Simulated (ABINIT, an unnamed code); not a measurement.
Two runs on PtSe2 (P-3m1).

```cif
data_structure
_symmetry_space_group_name_H-M 'P 1'
_symmetry_Int_Tables_number 1
_cell_length_a 3.7173
_cell_length_b 3.7173
_cell_length_c 5.8201
_cell_angle_alpha 90.000
_cell_angle_beta 90.000
_cell_angle_gamma 120.000
_cell_volume 69.65
loop_
_atom_site_label
_atom_site_type_symbol
_atom_site_fract_x
_atom_site_fract_y
_atom_site_fract_z
_atom_site_occupancy
Pt1 Pt 0.00000 0.00000 0.00000 1
Se2 Se 0.66667 0.33333 0.77461 1
Se3 Se 0.33333 0.66667 0.22539 1
```

The cell and positions are those that the Materials Project relaxed with its own functionals (PBE, PBE+U or r2SCAN), kept fixed. Spin-orbit coupling is left out unless a run names it.

The first (ABINIT, G0W0 on PBE, norm-conserving files, 3×3×2 mesh, 215 bands, screening to 176.9 eV, Godby-Needs plasmon pole) moved the gap on the mesh from 0.74 eV to 1.55 eV.

**Question.** What gap does the second give (ABINIT, one-shot COHSEX on PBE, norm-conserving files, 3×3×2 mesh, 215 bands, screening to 176.9 eV, static)?

1.75 eV, that is +0.20 eV from the first. The static limit lacks the factor Z and usually overshoots.

In the one-shot COHSEX run levels were corrected at 3 k points alone, so a gap called «on the mesh» is the least over those, and an edge elsewhere would be missed.

A denser mesh or path gives a starting gap of 0.60 eV: the GW mesh misses a band edge, so its gaps are not the fundamental one.

Measured cost of this study's runs, whether or not they are used above (ABINIT, PBE, PtSe2, 3 atoms, cutoff 48 Ha), all on 8 MPI ranks of Intel Xeon Platinum 8488C (Sapphire Rapids), shared host:

| run | k-mesh | bands | screening cutoff | frequencies | wall time |
| --- | --- | --- | --- | --- | --- |
| SCF | 6×6×4 | – | – | – | 47 s |
| states at fixed density | 3×3×2 | 528 | – | – | 7.5 min |
| screening | 3×3×2 | 215 | 6.5 Ha | plasmon pole | 53 s |
| G0W0 self-energy | 3×3×2 | 215 | 6.5 Ha | plasmon pole | 22 s |
| one-shot COHSEX self-energy | 3×3×2 | 215 | 6.5 Ha | – | 5.7 s |

Each time is that of one step. Some steps read the files of earlier runs, which need not all be listed here.

[Paths, hosts, dates, memory and timing lines, banners, echoed tables and standing remarks are left out of the program output.]

[Logs are printed without paths, hosts, clocks, repeated set-up lines and the standing remarks that a program may print on its own settings, such as how far it seeks lower states.]

[Runs of the session that timed out or met a known fault of the program may be left out.]

[Hosts, paths, dates, database ids (printed as entryN), source tags and the programs' standing remarks are cut or masked in the printed files.]

[G0W0 gaps are taken among the corrected bands and points alone; a level outside them can change the order at an edge.]

[Where the unnamed code stands beside ABINIT at settings called matched, ABINIT's density can come from a denser mesh and the files from another edition; pairs whose starting gaps differed by over 0.03 eV were left out, so agreement reads better than it is.]
